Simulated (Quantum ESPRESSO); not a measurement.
## MnI2: magnetocrystalline anisotropy

Wanted: the anisotropy energy of MnI2 and its cost.

Method: PBE; plane waves with PseudoDojo 0.4.1 SR PBE standard potentials, then spin–orbit coupling on the fully relativistic files of the same set, in Quantum ESPRESSO 7.5.

The database entry behind the starting cell has ideal inner coordinates that were not refined, so it need not match the best structure at ambient conditions.

## Step 1: Starting point

The structure is trigonal, space group P-3m1 (No. 164). The conventional cell has a = 4.160 Å, b = 4.160 Å, c = 6.820 Å, α = 90.00°, β = 90.00°, γ = 120.00°. Mn has 6 I at 2.95 Å nearest. I has 3 Mn at 2.95 Å nearest. Farther neighbours and most contacts between anions are not listed.

Coordinates:

```cif
data_structure
_symmetry_space_group_name_H-M 'P-3m1'
_symmetry_Int_Tables_number 164
_cell_length_a 4.1600
_cell_length_b 4.1600
_cell_length_c 6.8200
_cell_angle_alpha 90.000
_cell_angle_beta 90.000
_cell_angle_gamma 120.000
_cell_volume 102.21
loop_
_atom_site_label
_atom_site_type_symbol
_atom_site_symmetry_multiplicity
_atom_site_Wyckoff_symbol
_atom_site_fract_x
_atom_site_fract_y
_atom_site_fract_z
_atom_site_occupancy
Mn1 Mn 1 a 0.00000 0.00000 0.00000 1
I1 I 2 d 0.33333 0.66667 0.25000 1
```

The cell comes from the Crystallography Open Database.

## Step 2: Collinear run on scalar-relativistic files

pw.in

```
&CONTROL
  calculation = 'scf'
  prefix = 'pwscf'
  outdir = './tmp'
  pseudo_dir = './pseudo'
  disk_io = 'low'
/
&SYSTEM
  ibrav = 0
  celldm(1) = 8
  nat = 3
  ntyp = 2
  ecutwfc = 96
  nbnd = 24
  occupations = 'smearing'
  smearing = 'fd'
  degauss = 0.00367493
  nspin = 2
  starting_magnetization(1) = 0.3
  starting_magnetization(2) = 0
/
&ELECTRONS
  conv_thr = 6d-11
  electron_maxstep = 150
  mixing_beta = 0.3
/
ATOMIC_SPECIES
Mn     54.9380 Mn.upf
I     126.9045 I.upf
CELL_PARAMETERS alat
   0.9826575848054    0.0000000000000    0.0000000000000
  -0.4913287924027    0.8510064316527    0.0000000000000
   0.0000000000000    0.0000000000000    1.6109915212435
ATOMIC_POSITIONS crystal
Mn      0.0000000000    0.0000000000    0.0000000000
I       0.3333333333    0.6666666667    0.2500000000
I       0.6666666667    0.3333333333    0.7500000000
K_POINTS automatic
6 6 6 0 0 0
```

Run with:

```console
OMP_NUM_THREADS=1 mpirun -n 4 pw.x -nk 4 -in pw.in > pw.out
```

Numbers of over 12 decimals in the logs are rounded to 6 here.

Log:

```text
Program PWSCF v.7.5 starts

     Message from routine setup:
     using ibrav=0 with symmetry is DISCOURAGED, use correct ibrav instead

     K-points division:     npool     =       4
     Subspace diagonalization in iterative solution of the eigenvalue problem:

     G-vector sticks info
     --------------------
     sticks:   dense  smooth     PW     G-vecs:    dense   smooth      PW
     Sum        1639    1639    451                87663    87663   12997

     Using Slab Decomposition

     bravais-lattice index     =            0
     lattice parameter (alat)  =       8.0000  a.u.
     unit-cell volume          =     689.7604 (a.u.)^3
     number of atoms/cell      =            3
     number of atomic types    =            2
     number of electrons       =        29.00
     number of Kohn-Sham states=           24
     kinetic-energy cutoff     =      96.0000  Ry
     charge density cutoff     =     384.0000  Ry
     scf convergence threshold =      6.0E-11
     mixing beta               =       0.3000
     number of iterations used =            8  plain     mixing
     Exchange-correlation= PBE
                           (   1   4   3   4   0   0   0)

     celldm(1)=   8.000000  celldm(2)=   0.000000  celldm(3)=   0.000000
     celldm(4)=   0.000000  celldm(5)=   0.000000  celldm(6)=   0.000000

     crystal axes: (cart. coord. in units of alat)
               a(1) = (   0.982658   0.000000   0.000000 )
               a(2) = (  -0.491329   0.851006   0.000000 )
               a(3) = (   0.000000   0.000000   1.610992 )

     reciprocal axes: (cart. coord. in units 2 pi/alat)
               b(1) = (  1.017648  0.587540 -0.000000 )
               b(2) = (  0.000000  1.175079  0.000000 )
               b(3) = (  0.000000 -0.000000  0.620736 )

     PseudoPot. # 1 for Mn read from file:
     Mn.upf
     Pseudo is Norm-conserving + core correction, Zval = 15.0
     Generated using ONCVPSP code by D. R. Hamann
     Using radial grid of 1464 points,  6 beta functions with:
                l(1) =   0
                l(2) =   0
                l(3) =   1
                l(4) =   1
                l(5) =   2
                l(6) =   2

     PseudoPot. # 2 for I  read from file:
     I.upf
     Pseudo is Norm-conserving + core correction, Zval =  7.0
     Generated using ONCVPSP code by D. R. Hamann
     Using radial grid of 1196 points,  6 beta functions with:
                l(1) =   0
                l(2) =   0
                l(3) =   1
                l(4) =   1
                l(5) =   2
                l(6) =   2

     atomic species   valence    mass     pseudopotential
     Mn               15.00    54.93800     Mn( 1.00)
     I                 7.00   126.90450     I ( 1.00)

     Starting magnetic structure
     atomic species   magnetization
     Mn              0.300
     I               0.000

     12 Sym. Ops., with inversion, found

   Cartesian axes

     site n.     atom                  positions (alat units)
         1        Mn     tau(   1) = (   0.0000000   0.0000000   0.0000000  )
         2        I      tau(   2) = (  -0.0000000   0.5673376   0.4027479  )
         3        I      tau(   3) = (   0.4913288   0.2836688   1.2082436  )

     number of k points=    34  Fermi-Dirac smearing, width (Ry)=  0.0037
                       cart. coord. in units 2pi/alat
        k(    1) = (   0.0000000   0.0000000   0.0000000), wk =   0.0046296
        k(    2) = (   0.0000000   0.0000000   0.1034560), wk =   0.0092593
        k(    3) = (   0.0000000   0.0000000   0.2069119), wk =   0.0092593
        k(    4) = (   0.0000000   0.0000000  -0.3103679), wk =   0.0046296
        k(    5) = (   0.0000000   0.1958465   0.0000000), wk =   0.0277778
        [... 29 further k-points ...]

     Dense  grid:    87663 G-vectors     FFT dimensions: (  50,  50,  81)

     Generating pointlists ...
     new r_m :   0.2870 (alat units)  2.2960 (a.u.) for type    1
     new r_m :   0.2870 (alat units)  2.2960 (a.u.) for type    2

     Initial potential from superposition of free atoms

     starting charge      28.9993, renormalised to      29.0000
     Starting wfcs are   18 randomized atomic wfcs +    6 random wfcs

     Self-consistent Calculation

     iteration #  1     ecut=    96.00 Ry     beta= 0.30
     Davidson diagonalization with overlap
     ethr =  1.00E-02,  avg # of iterations =  7.0

     Threshold (ethr) on eigenvalues was too large:
     Diagonalizing with lowered threshold

     Davidson diagonalization with overlap
     ethr =  2.97E-04,  avg # of iterations =  3.1

     total energy              =    -269.66357108 Ry
     estimated scf accuracy    <       0.08717988 Ry

     total magnetization       =     5.00 Bohr mag/cell
     absolute magnetization    =     5.00 Bohr mag/cell

     iteration #  2     ecut=    96.00 Ry     beta= 0.30
     Davidson diagonalization with overlap
     ethr =  3.01E-04,  avg # of iterations =  1.9

     total energy              =    -269.67997637 Ry
     estimated scf accuracy    <       0.03216326 Ry

     total magnetization       =     5.00 Bohr mag/cell
     absolute magnetization    =     5.00 Bohr mag/cell

     iteration #  3     ecut=    96.00 Ry     beta= 0.30
     Davidson diagonalization with overlap
     ethr =  1.11E-04,  avg # of iterations =  1.5

     total energy              =    -269.68998927 Ry
     estimated scf accuracy    <       0.01297195 Ry

     total magnetization       =     5.00 Bohr mag/cell
     absolute magnetization    =     5.00 Bohr mag/cell

     [... further iterations left out ...]

     iteration #  9     ecut=    96.00 Ry     beta= 0.30
     Davidson diagonalization with overlap
     ethr =  3.63E-09,  avg # of iterations =  2.0

     total energy              =    -269.69172755 Ry
     estimated scf accuracy    <       0.00000001 Ry

     total magnetization       =     5.00 Bohr mag/cell
     absolute magnetization    =     5.00 Bohr mag/cell

     iteration # 10     ecut=    96.00 Ry     beta= 0.30
     Davidson diagonalization with overlap
     ethr =  4.25E-11,  avg # of iterations =  2.8

     total energy              =    -269.69172756 Ry
     estimated scf accuracy    <          3.6E-09 Ry

     total magnetization       =     5.00 Bohr mag/cell
     absolute magnetization    =     5.00 Bohr mag/cell

     iteration # 11     ecut=    96.00 Ry     beta= 0.30
     Davidson diagonalization with overlap
     ethr =  1.25E-11,  avg # of iterations =  2.0

     total energy              =    -269.69172756 Ry
     estimated scf accuracy    <          5.2E-10 Ry

     total magnetization       =     5.00 Bohr mag/cell
     absolute magnetization    =     5.00 Bohr mag/cell

     iteration # 12     ecut=    96.00 Ry     beta= 0.30
     Davidson diagonalization with overlap
     ethr =  1.80E-12,  avg # of iterations =  2.6

     Magnetic moment per site  (integrated on atomic sphere of radius R)
     atom   1 (R=0.287)  charge= 13.5838  magn=  4.5067
     atom   2 (R=0.287)  charge=  4.7209  magn=  0.0986
     atom   3 (R=0.287)  charge=  4.7209  magn=  0.0986

     End of self-consistent calculation

     [... lines left out ...]
     the Fermi energy is     5.5079 ev

!    total energy              =    -269.69172756 Ry
     estimated scf accuracy    <          4.8E-11 Ry
     smearing contrib. (-TS)   =      -0.00000002 Ry
     internal energy E=F+TS    =    -269.69172754 Ry

     The total energy is F=E-TS. E is the sum of the following terms:
     one-electron contribution =    -200.85128045 Ry
     hartree contribution      =     108.63064226 Ry
     xc contribution           =     -52.63579301 Ry
     ewald contribution        =    -124.83529634 Ry

     total magnetization       =     5.00 Bohr mag/cell
     absolute magnetization    =     5.00 Bohr mag/cell

     convergence has been achieved in  12 iterations

=------------------------------------------------------------------------------=
   JOB DONE.
=------------------------------------------------------------------------------=
```

Wall time 1.8 min (4 MPI ranks of Arm Neoverse V1, shared host); peak memory 0.79 GiB; 7.1 min of CPU time.

Spin moment in the atom's sphere by atom:

```
atom  spin moment in the atom's sphere (μB)
 Mn1                                   4.51
  I2                                   0.10
  I3                                   0.10
```

This step gave:

* smearing term TS: 2.91e-7 eV
* magnetization: 5 μB
* absolute magnetization: 5.001 μB
* final state: ferromagnetic

## Step 3: One pass along [001] on 8×8×8

Each pass runs in a folder of its own that holds a copy of a collinear save from that input. The collinear spin density is turned to the axis, and its potential is diagonalised once with spin–orbit coupling on fully relativistic PseudoDojo files; the sums over occupied states, with the smearing term, are then compared.

pass.in

```
&CONTROL
  calculation = 'nscf'
  prefix = 'pwscf'
  outdir = './tmp'
  pseudo_dir = './pseudo_fr'
  disk_io = 'low'
/
&SYSTEM
  ibrav = 0
  celldm(1) = 8
  nat = 3
  ntyp = 2
  ecutwfc = 96
  nbnd = 44
  occupations = 'smearing'
  smearing = 'fd'
  degauss = 0.00367493
  noncolin = .true.
  lspinorb = .true.
  lforcet = .true.
  starting_magnetization(1) = 0.3
  angle1(1) = 0
  angle2(1) = 0
  starting_magnetization(2) = 0
  angle1(2) = 0
  angle2(2) = 0
/
&ELECTRONS
  conv_thr = 6d-11
  electron_maxstep = 150
  mixing_beta = 0.3
  startingpot = 'file'
  startingwfc = 'random'
  diago_thr_init = 1d-09
  diago_full_acc = .true.
/
ATOMIC_SPECIES
Mn     54.9380 Mn.upf
I     126.9045 I.upf
CELL_PARAMETERS alat
   0.9826575848054    0.0000000000000    0.0000000000000
  -0.4913287924027    0.8510064316527    0.0000000000000
   0.0000000000000    0.0000000000000    1.6109915212435
ATOMIC_POSITIONS crystal
Mn      0.0000000000    0.0000000000    0.0000000000
I       0.3333333333    0.6666666667    0.2500000000
I       0.6666666667    0.3333333333    0.7500000000
K_POINTS automatic
8 8 8 0 0 0
```

Run with:

```console
OMP_NUM_THREADS=1 mpirun -n 4 pw.x -nk 4 -in pass.in > pass.out
```

Log:

```text
[banner, memory and clock lines left out]
Program PWSCF v.7.5 starts

     Fixed quantization axis for GGA:     0.000000    0.000000    1.000000
     Message from routine setup:
     using ibrav=0 with symmetry is DISCOURAGED, use correct ibrav instead

     bravais-lattice index     =            0
     lattice parameter (alat)  =       8.0000  a.u.
     unit-cell volume          =     689.7604 (a.u.)^3
     number of atoms/cell      =            3
     number of atomic types    =            2
     number of electrons       =        29.00
     number of Kohn-Sham states=           44
     kinetic-energy cutoff     =      96.0000  Ry
     charge density cutoff     =     384.0000  Ry
     Exchange-correlation= PBE
                           (   1   4   3   4   0   0   0)
     Noncollinear calculation with spin-orbit

     [... lines left out ...]
     PseudoPot. # 1 for Mn read from file:
     Mn.upf
     Pseudo is Norm-conserving + core correction, Zval = 15.0

     PseudoPot. # 2 for I  read from file:
     I.upf
     Pseudo is Norm-conserving + core correction, Zval =  7.0

     atomic species   valence    mass     pseudopotential
     Mn               15.00    54.93800     Mn( 1.00)
     I                 7.00   126.90450     I ( 1.00)

     12 Sym. Ops., with inversion, found

   Cartesian axes

     site n.     atom                  positions (alat units)
         1        Mn     tau(   1) = (   0.0000000   0.0000000   0.0000000  )
         2        I      tau(   2) = (  -0.0000000   0.5673376   0.4027479  )
         3        I      tau(   3) = (   0.4913288   0.2836688   1.2082436  )

     number of k points=    65  Fermi-Dirac smearing, width (Ry)=  0.0037

     Dense  grid:    87663 G-vectors     FFT dimensions: (  50,  50,  81)

     Generating pointlists ...
     new r_m :   0.2870 (alat units)  2.2960 (a.u.) for type    1
     new r_m :   0.2870 (alat units)  2.2960 (a.u.) for type    2
     Message from routine read_rhog:
     some spin components not found

 -----------
Spin angles Theta, Phi (degree) =   0.0000  0.0000
 -----------

     The potential is recalculated from file :
     [... lines left out ...]
     Starting wfcs are random

     Band Structure Calculation
     Davidson diagonalization with overlap

     ethr =  1.00E-09,  avg # of iterations = 53.9

     End of band structure calculation

------
 eband, Ef (eV) =   -392.571296        5.622160
------
     [... lines left out ...]
     the Fermi energy is     5.6222 ev
     (compare with:     5.5079 eV, computed in scf)
```

Wall time 6.6 min (4 MPI ranks); peak memory 1.6 GiB.

## Step 4: One pass along [100] on 8×8×8

Changes to pass.in since step 3:

```diff
@@ -21,6 +21,6 @@
   starting_magnetization(1) = 0.3
-  angle1(1) = 0
+  angle1(1) = 90
   angle2(1) = 0
   starting_magnetization(2) = 0
-  angle1(2) = 0
+  angle1(2) = 90
   angle2(2) = 0
```

Log:

```text
     [... lines left out ...]
Program PWSCF v.7.5 starts
     [... lines left out ...]
     number of atoms/cell      =            3
     [... lines left out ...]
     number of electrons       =        29.00
     number of Kohn-Sham states=           44
     kinetic-energy cutoff     =      96.0000  Ry
     charge density cutoff     =     384.0000  Ry
     [... lines left out ...]
     Noncollinear calculation with spin-orbit
     [... lines left out ...]
      4 Sym. Ops., with inversion, found
     [... lines left out ...]
     number of k points=   150  Fermi-Dirac smearing, width (Ry)=  0.0037
     [... lines left out ...]
Spin angles Theta, Phi (degree) =  90.0000  0.0000
     [... lines left out ...]
     the Fermi energy is     5.5508 ev
     (compare with:     5.5079 eV, computed in scf)
```

Wall time 15 min (4 MPI ranks); peak memory 2.8 GiB.

## Step 5: The smearing term

The sum of energies times occupations is what pw.x prints as eband (for fewer than 100 k points). With Fermi–Dirac smearing the quantity to compare holds −TS as well, computed here from the energies and weights in the run's XML file (meV a cell, from the first axis, mesh 8×8×8):

```
 axis  plain sum     −TS  free energy
[001]     0.0000  0.0000       0.0000
[100]    -0.0596  0.0010      -0.0587
```

## Step 6: The axes together

A pass yields neither state nor moment: for the force theorem these columns are the collinear run's. Anisotropy, by row:

```
          way   mesh   axis          state  energy less the first axis' (meV a primitive cell)  largest spin moment (μB)  CPU time (s)
force theorem  8x8x8  [001]  ferromagnetic                                                   0                     4.507          1590
force theorem  8x8x8  [100]  ferromagnetic                                            -0.05866                     4.507          3490
```

## Step 7: Outcome

| Item | Value |
| --- | --- |
| state | ferromagnetic |
| largest spin moment | 4.51 μB |
| easy axis of those tried | [100] |
| energy along [100] less [001] (force theorem) | -0.0587 meV a primitive cell, -0.092 MJ/m³ |

What this shows: On 8×8×8 the smearing term changes the differences by under a twentieth of the largest. The moments prefer [100] among the axes tried. One mesh cannot show that the size is converged. Shape anisotropy is not included. The moments were started parallel in the primitive cell; if the crystal orders otherwise, its anisotropy is another.

[Logs and program files are shortened in this print: banners, set-up blocks, solver, clock and traceback lines can be left out without a mark of their own.]

[Logs are printed without paths, hosts, clocks, repeated set-up lines and the standing remarks that a program may print on its own settings, such as how far it seeks lower states.]

[Hosts, paths, dates, database ids (printed as entryN), source tags and the programs' standing remarks are cut or masked in the printed files.]

[Where a cell is said to come from a database of computed structures, the database is the Materials Project.]
